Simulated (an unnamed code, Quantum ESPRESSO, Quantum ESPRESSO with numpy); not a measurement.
## Quantum ESPRESSO and the unnamed code on the carriers of GaN

Wanted: the same band-edge quantities of GaN from two programs at one cell.

Method: DFT LDA, scalar-relativistic, plane waves, PseudoDojo norm-conserving pseudopotentials, in Quantum ESPRESSO 7.5 and the unnamed code.

Report form: the programs' logs are mostly left out.

**1. The starting structure**

The structure is cubic, space group F-43m (No. 216). Conventional cell: a = 4.453 Å, b = 4.453 Å, c = 4.453 Å, α = 90.00°, β = 90.00°, γ = 90.00°. Nearest to Ga lie 4 N at 1.93 Å. N has 4 Ga at 1.93 Å nearest. Farther neighbours and most contacts between anions are not listed.

**2. Ground state, Quantum ESPRESSO**

The self-consistent density of the unstrained cell, on which its band runs build.

File scf.in:

```
&CONTROL
  calculation = 'scf'
  prefix      = 'x'
  outdir      = './tmp'
  pseudo_dir  = './pseudo'
  tprnfor     = .true.
  tstress     = .true.
/
&SYSTEM
  ibrav       = 0
  nat         = 2
  ntyp        = 2
  ecutwfc     = 84.0
  occupations = 'fixed'
  nbnd        = 11
/
&ELECTRONS
  conv_thr         = 1.0d-12
  mixing_beta      = 0.7
  electron_maxstep = 100
/
ATOMIC_SPECIES
 Ga     69.7230  Ga.upf
 N      14.0070  N.upf
CELL_PARAMETERS angstrom
     0.000000000    2.226519994    2.226519994
     2.226519994    0.000000000    2.226519994
     2.226519994    2.226519994    0.000000000
ATOMIC_POSITIONS crystal
 Ga     0.000000000   0.000000000   0.000000000
 N      0.750000000   0.750000000   0.750000000
K_POINTS automatic
 10 10 10 0 0 0
```

Command:

```sh
$ OMP_NUM_THREADS=1 mpirun -n 4 pw.x -nk 4 -in scf.in > scf.out
```

Hardware: 4 MPI ranks of Arm Neoverse V1, shared host.

This step gave:

```yaml
free_energy: -2361.2607 eV
energy_per_atom: -1180.6304 eV
volume_per_atom: 11.04 Å³
pressure: -0.006000 GPa
gap_on_the_ground_state_mesh: 2.009 eV
```

At this level the gap is 2.01 eV on the k-mesh of the self-consistent run, which can miss the band edges.

**3. Bands over the whole zone, Quantum ESPRESSO**

A mesh of 22×22×22 points at fixed density shows where the extrema lie and feeds the interpolation.

File nscf.in:

```
&CONTROL
  verbosity = 'high'
  calculation = 'nscf'
  prefix      = 'x'
  outdir      = './tmp'
  pseudo_dir  = './pseudo'
/
&SYSTEM
  nbnd = 17
  ibrav       = 0
  nat         = 2
  ntyp        = 2
  ecutwfc     = 84.0
  occupations = 'fixed'
/
&ELECTRONS
  diago_full_acc = .true.
  diago_thr_init = 1.0d-9
  conv_thr         = 1.0d-12
  mixing_beta      = 0.7
  electron_maxstep = 100
/
ATOMIC_SPECIES
 Ga     69.7230  Ga.upf
 N      14.0070  N.upf
CELL_PARAMETERS angstrom
     0.000000000    2.226519994    2.226519994
     2.226519994    0.000000000    2.226519994
     2.226519994    2.226519994    0.000000000
ATOMIC_POSITIONS crystal
 Ga     0.000000000   0.000000000   0.000000000
 N      0.750000000   0.750000000   0.750000000
K_POINTS automatic
 22 22 22 0 0 0
```

Command:

```sh
$ OMP_NUM_THREADS=1 mpirun -n 4 pw.x -nk 4 -in nscf.in > nscf.out
```

This step gave:

```yaml
gap_on_the_band_mesh: 2.009 eV
```

**4. Effective masses, Quantum ESPRESSO**

The curvature is taken from levels at small steps around each extremum, in 13 directions and at two step lengths.

bands.in, as its differences from nscf.in of step 3:

```diff
@@ -2,3 +2,3 @@
   verbosity = 'high'
-  calculation = 'nscf'
+  calculation = 'bands'
   prefix      = 'x'
@@ -32,3 +32,12 @@
  N      0.750000000   0.750000000   0.750000000
-K_POINTS automatic
- 22 22 22 0 0 0
+K_POINTS crystal
+ 106
+   0.000000000  0.000000000  0.000000000 1
+   0.000000000  0.002834893  0.002834893 1
+   0.002834893  0.000000000  0.002834893 1
+   0.002834893  0.002834893  0.000000000 1
+   0.002004572  0.002004572  0.004009145 1
+  -0.002004572  0.002004572  0.000000000 1
+   0.002004572  0.004009145  0.002004572 1
+  -0.002004572  0.000000000  0.002004572 1
+      [... 98 more points cut here ...]
```

Command:

```sh
$ OMP_NUM_THREADS=1 mpirun -n 4 pw.x -nk 4 -in bands.in > bands.out
```

Numbers from this step:

| Property | Result |
| --- | --- |
| gap | 2.009 eV |
| least direct gap at the extrema | 2.009 eV |

Principal masses from central differences at 0.008 and 0.03 1/Å; none where several bands meet, where no mass tensor could be fitted or where the gap at the point is too small for a parabola; 0.04 and 0.08 1/Å away from Γ, extrapolated to zero step, since the plane-wave count jumps with k. Band extrema:

| band | point | k1 | k2 | k3 | valleys in the zone | degeneracy | E - E_VBM (eV) | direct gap there (eV) | m1 (m_e) | m2 (m_e) | m3 (m_e) | DOS mass of one valley (m_e) | conductivity mass (m_e) | non-parabolicity (1/eV) |
| --- | --- | --- | --- | --- | --- | --- | --- | --- | --- | --- | --- | --- | --- | --- |
| conduction | Γ | 0 | 0 | 0 | 1 | 1 | 2.009 | 2.009 | 0.181 | 0.181 | 0.181 | 0.181 | 0.181 | - |
| valence | Γ | 0 | 0 | 0 | 1 | 3 | 0 | 2.009 | - | - | - | - | - | - |

Cartesian directions of the cell. Directional masses, by row:

| band | point | branch from the edge | offset from the edge (eV) | m along 100 (m_e) | m along 010 (m_e) | m along 001 (m_e) | m along 110 (m_e) | m along 101 (m_e) | m along 011 (m_e) | m along 111 (m_e) |
| --- | --- | --- | --- | --- | --- | --- | --- | --- | --- | --- |
| conduction | Γ | 1 | 0 | 0.181 | 0.181 | 0.181 | 0.181 | 0.181 | 0.181 | 0.181 |
| valence | Γ | 1 | 0 | 0.85 | 0.85 | 0.85 | 5.1 | 5.1 | 5.1 | 1.91 |
| valence | Γ | 2 | 0 | 0.85 | 0.85 | 0.85 | 0.849 | 0.849 | 0.849 | 1.91 |
| valence | Γ | 3 | 0 | 0.185 | 0.185 | 0.185 | 0.157 | 0.157 | 0.157 | 0.149 |

The refined gap is 2.009 eV, within a few meV of the value on the ground-state mesh. The valence top is threefold here, which spin–orbit coupling would split.

**5. Transport from the interpolated bands, Quantum ESPRESSO**

The bands are interpolated by star functions and summed on a fine mesh. With rigid bands and one relaxation time τ, the Seebeck coefficient is free of τ and the conductivities scale with it.

This step: DFT LDA, scalar-relativistic, plane waves, PseudoDojo norm-conserving pseudopotentials (Quantum ESPRESSO with numpy post-processing).

Numbers from this step:

- hole density-of-states mass at 300 K: 2.76 m_e, all valleys
- electron density-of-states mass at 300 K: 0.188 m_e, all valleys; rough where light
- gap used: 2.009 eV

Mean of the diagonal. Seebeck coefficient against n-type doping:

```
n-type doping (cm^-3)  300 K (μV/K)  600 K (μV/K)  900 K (μV/K)
               1.0e17          -476          -568          -623
               1.0e18          -281          -370          -426
               3.0e18          -194          -278          -333
               1.0e19             -          -184          -234
               3.0e19         -59.4          -112          -154
               1.0e20         -29.5         -58.9         -86.9
               3.0e20         -15.9         -33.4         -50.1
               1.0e21          -8.9             -             -
```

Mean of the diagonal. Table of Seebeck coefficient by p-type doping:

```csv
p-type doping (cm^-3),300 K (μV/K),600 K (μV/K),900 K (μV/K)
1.0e17,836,918,968
1.0e18,637,719,770
3.0e18,543,624,675
1.0e19,439,521,572
3.0e19,345,426,477
1.0e20,244,324,374
3.0e20,156,233,282
1.0e21,80.2,142,186
```

Settings: bands on 22×22×22 points, 2036 star functions (5 a point), sums on 120×120×120; no shift of the gap.

The thermal density-of-states mass of electrons, 0.19 mₑ, agrees with 0.18 mₑ from the curvature and the valley count.

**6. Deformation potentials, Quantum ESPRESSO**

Levels of different cells share no zero. Differences between bands need none; single edges are taken against the potential at the nuclei.

Numbers from this step:

- bulk modulus: 203.4 GPa
- conduction volume potential: -6.381 eV, from the electrostatic potential at the nuclei
- valence volume potential: 0.253 eV, from the electrostatic potential at the nuclei
- C11: 290 GPa
- C12: 159.4 GPa
- C44: 160.7 GPa
- shear deformation potential b: -1.603 eV (Bir-Pikus, valence band at Γ)
- shear deformation potential d: -3.932 eV (Bir-Pikus, valence band at Γ)
- effective acoustic potentials: 6.38, 5.55 eV, electrons and holes, as the scattering model takes them: the volume part, with a shear part where a uniaxial potential or b and d were obtained; below cubic symmetry the r.m.s. over the strain directions that were run, each counted once
- volume deformation potential of the gap: -6.634 eV, dE_gap/dlnV
- pressure coefficient of the gap: 32.6 meV/GPa

Central differences at +-0.01; hydro per unit volume strain; trig: xy = yz = xz; mean over a degenerate set; potential at the nuclei: smooth potential under a Gaussian of 0.2 Å, mean over atoms; neither reference gives absolute potentials. Deformation, by row:

```
strain        band  point  kx (Å⁻¹)  ky (Å⁻¹)  kz (Å⁻¹)  dE/d(strain), from the electrostatic potential at the nuclei (eV)  the same from the deepest semicore band (eV)  lowest branch less the mean (eV)  highest branch less the mean (eV)
 hydro  conduction      Γ         0         0         0                                                             -6.381                                             -                                 -                                  -
 hydro     valence      Γ         0         0         0                                                              0.253                                             -                                 0                                  0
    zz  conduction      Γ         0         0         0                                                             -6.384                                             -                                 -                                  -
    zz     valence      Γ         0         0         0                                                              0.256                                             -                            -3.206                              1.603
  trig  conduction      Γ         0         0         0                                                             -0.123                                             -                                 -                                  -
  trig     valence      Γ         0         0         0                                                              0.003                                             -                            -13.62                               6.81
```

One per cent more volume, by uniform scaling, moves the gap of 2.01 eV by -66 meV.

**7. Zone-centre phonons and dielectric response, Quantum ESPRESSO**

Polar scattering is set by the two dielectric constants and the longitudinal optical modes, which linear response at the zone centre gives.

This step: DFT LDA, scalar-relativistic, plane waves, PseudoDojo norm-conserving pseudopotentials (Quantum ESPRESSO 7.5).

File ph.in:

```
phonons
&INPUTPH
  prefix = 'x'
  outdir = './tmp'
  fildyn = 'g.dyn'
  tr2_ph = 1.0d-16
  epsil  = .true.
/
0.000000000 0.000000000 0.000000000
```

scf.in is that of step 2.

Command:

```sh
$ OMP_NUM_THREADS=1 mpirun -n 4 ph.x -nk 4 -in ph.in > ph.out
```

This step gave:

```
Γ frequencies : 4.09, 4.09, 4.09, 553.8, 553.8, 553.8 cm⁻¹ (negative: imaginary), no sum rule, no LO-TO term
Γ symmetry    : T_2 G_15 P_4 I+R, T_2 G_15 P_4 I+R, T_2 G_15 P_4 I+R, T_2 G_15 P_4 I+R, T_2 G_15 P_4 I+R, T_2 G_15 P_4 I+R
```

ε∞:

```
5.79 0.00 0.00
0.00 5.79 0.00
0.00 0.00 5.79
```

Born charge (rows field, columns displacement), before the sum rule (e), principal values of the symmetric part by kind of site:

```csv
atom,atoms with these values,low,middle,high,mean
Ga1,1,2.65,2.65,2.65,2.65
N2,1,-2.65,-2.65,-2.65,-2.65
```

In full for Ga1:

```
2.65 0.00 0.00
0.00 2.65 0.00
0.00 0.00 2.65
```

Normalised displacements of the dynamical-matrix file; no sum rule. Modes at Γ, with each element's share of the kinetic energy:

| mode | frequency (cm⁻¹) | symmetry | Ga % | N % |
| --- | --- | --- | --- | --- |
| 1 | 4.1 | T_2 G_15 P_4 I+R | 83 | 17 |
| 2 | 4.1 | T_2 G_15 P_4 I+R | 83 | 17 |
| 3 | 4.1 | T_2 G_15 P_4 I+R | 83 | 17 |
| 4 | 553.8 | T_2 G_15 P_4 I+R | 17 | 83 |
| 5 | 553.8 | T_2 G_15 P_4 I+R | 17 | 83 |
| 6 | 553.8 | T_2 G_15 P_4 I+R | 17 | 83 |

Displacements in mode 5 (553.8 cm⁻¹), the largest set to 1:
```
Ga1  0.12  0.20  0.00
N2  -0.57 -1.00  0.00
```

The ε∞ is isotropic, 5.79. Mean Born charge (rows field, columns displacement), before the sum rule: Ga1 2.65, N2 -2.65 e.

**8. Modes, infrared intensities and the static constant, Quantum ESPRESSO**

The dynamical matrix is diagonalised with the sum rule, and the modes' dipoles give the ionic part of the static constant.

File dynmat.in:

```
&INPUT
  fildyn = 'g.dyn'
  asr    = 'simple'
  fileig = 'dynmat.eig'
  lperm  = .true.
/
```

Command:

```sh
$ dynmat.x -in dynmat.in > dynmat.out
```

Numbers from this step:

* frequencies: 0, 0, 0, 553.8, 553.8, 553.8 cm⁻¹

Unit eigenvectors of the mass-weighted matrix after the sum rule; no LO-TO term. The modes at Γ (shares of kinetic energy by element, %):

| mode | frequency (cm⁻¹) | symmetry | Ga % | N % |
| --- | --- | --- | --- | --- |
| 1 | 0.0 | T_2 G_15 P_4 I+R | 83 | 17 |
| 2 | 0.0 | T_2 G_15 P_4 I+R | 83 | 17 |
| 3 | 0.0 | T_2 G_15 P_4 I+R | 83 | 17 |
| 4 | 553.8 | T_2 G_15 P_4 I+R | 17 | 83 |
| 5 | 553.8 | T_2 G_15 P_4 I+R | 17 | 83 |
| 6 | 553.8 | T_2 G_15 P_4 I+R | 17 | 83 |

Each mode apart, no LO-TO term. Infrared lines, with heights relative to the strongest:

| position (cm⁻¹) | lines merged | label | IR intensity, relative |
| --- | --- | --- | --- |
| 554 | 3 | T_2 G_15 P_4 I+R | 100 |

ε₀ (ions relaxed, fixed cell):

```
10.16  0.00  0.00
 0.00 10.16  0.00
 0.00  0.00 10.16
```

The highest mode in this list at Γ, 553.8 cm⁻¹, is mostly motion of N (83 % of the kinetic energy). The infrared spectrum is led by the line at 554 cm⁻¹ (T_2 G_15 P_4 I+R).

**9. Bands over the whole zone, the unnamed code**

This step: DFT LDA, scalar-relativistic, plane waves, PseudoDojo norm-conserving pseudopotentials (unnamed code).

File input.yaml:

```yaml
crystal:
  lattice:
    - [0.0, 2.226519994, 2.226519994]
    - [2.226519994, 0.0, 2.226519994]
    - [2.226519994, 2.226519994, 0.0]
  atoms:
    - { symbol: Ga, position: [0.0, 0.0, 0.0] }
    - { symbol: "N", position: [0.75, 0.75, 0.75] }
kpoints:
  mp_grid: { grid: [10, 10, 10] }
  band_path:
    path:
      - [[0.0, 0.0, 0.0], [-0.5, -0.5, 0.0], [-0.375, -0.375, 0.25]]
      - [[-0.375, 0.0, 0.375], [0.0, 0.0, 0.0], [0.0, 0.0, 0.5], [-0.5, -0.25, 0.25], [-0.5, -0.5, 0.0]]
    npoints: 8
hamiltonian:
  xc: lda
  pseudopotentials: { kind: nc, accuracy: standard }
scf:
  occupations: { method: gaussian, width: 0.01 }
  n_extra_bands: 8
output:
  eigenvalues: true
  boltztrap: { nscf_kmesh: [22, 22, 22] }
basis:
  ecutwfc: 1142.88
checkpoint:
  read: start.run
  write: ck
  compress: false
  write_wavefunctions: false
  write_every: 100000
```

Command:

```sh
$ dft run input.yaml --threads 4 --pin off --max-ram 9216MiB --backend cpu --events-out ev --progress --plain --runs-dir out
```

It took 10 s on 4 threads; peak memory 0.47 GiB.

This step gave:

```
free energy                         : -2361.2571 eV
energy per atom                     : -1180.6285 eV
direct gap on the ground-state mesh : 2.009 eV
```

Electronic bands along the path, in eV, zero at the Fermi level of the run; v1 is the highest filled band, c1 the lowest empty one:

```csv
point,v3,v2,v1,c1,c2
Γ,-1.00,-1.00,-1.00,1.00,9.38
halfway,-4.43,-2.58,-2.58,3.67,6.48
X,-7.36,-3.86,-3.86,2.30,5.71
halfway,-7.27,-4.54,-3.71,2.90,6.19
U,-7.10,-5.50,-3.30,3.97,7.01
jump to K,-7.10,-5.50,-3.30,3.97,7.01
halfway,-5.27,-3.25,-1.57,4.42,7.58
Γ,-1.00,-1.00,-1.00,1.00,9.38
halfway,-4.93,-1.55,-1.55,3.26,7.84
L,-8.35,-2.03,-2.03,3.81,7.79
halfway,-7.70,-4.14,-2.88,5.80,6.02
W,-6.92,-4.90,-4.86,5.21,7.60
halfway,-7.17,-4.40,-4.36,3.56,6.58
X,-7.36,-3.86,-3.86,2.30,5.71
```

The path shows a direct gap of 2.01 eV (valence top at Γ, conduction bottom at Γ).

**10. Effective masses, the unnamed code**

input.yaml, the sections that differ from step 9:

```yaml
kpoints:
  mp_grid: { grid: [10, 10, 10] }
output:
  eigenvalues: true
  eigenstates:
    kpoints:
      - [0.0, 0.0, 0.0]
      - [0.0, 0.002834893, 0.002834893]
      - [0.002834893, 0.0, 0.002834893]
      - [0.002834893, 0.002834893, 0.0]
      - [0.002004572, 0.002004572, 0.004009145]
      - [-0.002004572, 0.002004572, 0.0]
      - [0.002004572, 0.004009145, 0.002004572]
      - [-0.002004572, 0.0, 0.002004572]
      [... 98 more points cut here ...]
# crystal, hamiltonian, scf, basis, checkpoint: as in step 9
```

Run time: 4.1 s. Hardware: 4 threads; peak memory 0.33 GiB.

Principal masses from central differences at 0.008 and 0.03 1/Å; none where several bands meet, where no mass tensor could be fitted or where the gap at the point is too small for a parabola. Band extrema:

```csv
band,point,k1,k2,k3,valleys in the zone,degeneracy,E - E_VBM (eV),direct gap there (eV),m1 (m_e),m2 (m_e),m3 (m_e),DOS mass of one valley (m_e),conductivity mass (m_e),non-parabolicity (1/eV)
conduction,Γ,0,0,0,1,1,2.009,2.009,0.181,0.181,0.181,0.181,0.181,-
valence,Γ,0,0,0,1,3,0,2.009,-,-,-,-,-,-
```

(Continued in part 2 of 2.)

[Launcher and loader lines and one remark on files are left out of these logs.]

[Logs are printed without paths, hosts, clocks, repeated set-up lines and the standing remarks that a program may print on its own settings, such as how far it seeks lower states.]

[Hosts, paths, dates, database ids (printed as entryN), source tags and the programs' standing remarks are cut or masked in the printed files.]
